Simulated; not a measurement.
Records of electronic-structure calculations.

### Convergence of a linear-scaling basis for glassy nearly rigid carbon at 5000 K (123 atoms)

The cell holds 123 atoms: 123 C. Its edges and angles: a = 11.085 Å, b = 11.085 Å, c = 11.085 Å, α = 90.0°, β = 90.0°, γ = 90.0°. 123 atoms (123 C) placed at random at 1.8 g/cm^3, melted at 6000 K for 10 ps at fixed volume with the LCBOP (Los and Fasolino, Phys. Rev. B 68, 024107 (2003)). Snapshot at the end of a hold of 5 ps at 5000 K and fixed volume.

* method: Kohn-Sham DFT, PBE, PAW (set soft_2), plane waves (and 2 further levels or steps)
* program: unnamed code
* settings of one run: cutoff 420 eV, 1×1×1 k-mesh, Gaussian occupations, smearing width 0.05 eV
* cost: 7 runs, 7.7 min in all on 4 threads of Arm Neoverse V1, shared host (the runs of this entry)
* notes: One k-point samples the zone, so gaps and level spacings can miss the band edges. The program’s warnings: xc potential rough in thin density. 3 levels are partly filled, by over 2 % (at Γ alone): no clear gap opens at this level. Levels of broken or missing bonds inside a gap of the host would look the same. The pressure of -15 GPa is that of one thermal frame, in which the classical model’s bond lengths enter as well as the volume, without the kinetic term. The Brillouin zone is sampled at Γ only, in a cell whose shortest periodic width is 11 Å, which is coarse for a cell with partly filled levels.
* free energy per atom: -249.3323 eV/atom
* pressure: -14.53 GPa
* r.m.s. force component: 3.474 eV/Å
* wall time of the 4 DFT runs: 7.7 min

Against plane waves at 420 eV, the forces differ by 2.1 meV/Å (0.059 %) with support functions medium. At 123 atoms the fastest of the runs at a preset level, support functions low, takes roughly 4.6 times the time of plane waves (whose run also made extra analyses, so the like-for-like ratio is larger), in 19 SCF cycles against 13.

[Hosts, paths, dates, database ids (printed as entryN), source tags and the programs' standing remarks are cut or masked in the printed files.]
